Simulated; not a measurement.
```cif
data_zr5si4
_symmetry_space_group_name_H-M 'P4_12_12'
_symmetry_Int_Tables_number 92
_cell_length_a 7.0858
_cell_length_b 7.0858
_cell_length_c 12.9454
_cell_angle_alpha 90.000
_cell_angle_beta 90.000
_cell_angle_gamma 90.000
_cell_volume 649.98
loop_
_atom_site_label
_atom_site_type_symbol
_atom_site_symmetry_multiplicity
_atom_site_Wyckoff_symbol
_atom_site_fract_x
_atom_site_fract_y
_atom_site_fract_z
_atom_site_occupancy
Zr1 Zr 8 b 0.35439 0.50153 0.37670 1
Zr2 Zr 8 b 0.99902 0.65025 0.03516 1
Zr3 Zr 4 a 0.67486 0.67486 0.50000 1
Si1 Si 8 b 0.04989 0.69873 0.43782 1
Si2 Si 8 b 0.85337 0.79445 0.82280 1
_calc_subject 'Zr5Si4 (P4_12_12) as a reference phase'
_calc_method 'plane-wave PAW DFT, PBEsol; relaxation of a reference phase for chemical potentials; PAW set soft_1'
_calc_program 'unnamed code'
_calc_settings 'cutoff 420 eV, 6×6×3 k-mesh, smearing width 0.05 eV, PAW set soft 1'
_calc_cost '1 run, 4.6 min in all on 4 threads of Intel Xeon Platinum 8488C (Sapphire Rapids), shared host (the runs of this entry)'
_calc_formation_energy_from_zr_hcp_and_si_diamond '-0.984 eV/atom'
_calc_volume_per_atom_start_and_end '18.50 and 18.05 Å³'
_calc_cell_vectors_at_the_end_lengths '7.086, 7.086, 12.945 Å'
```

[Logs are printed without paths, hosts, clocks, repeated set-up lines and the standing remarks that a program may print on its own settings, such as how far it seeks lower states.]

[Hosts, paths, dates, database ids (printed as entryN), source tags and the programs' standing remarks are cut or masked in the printed files.]
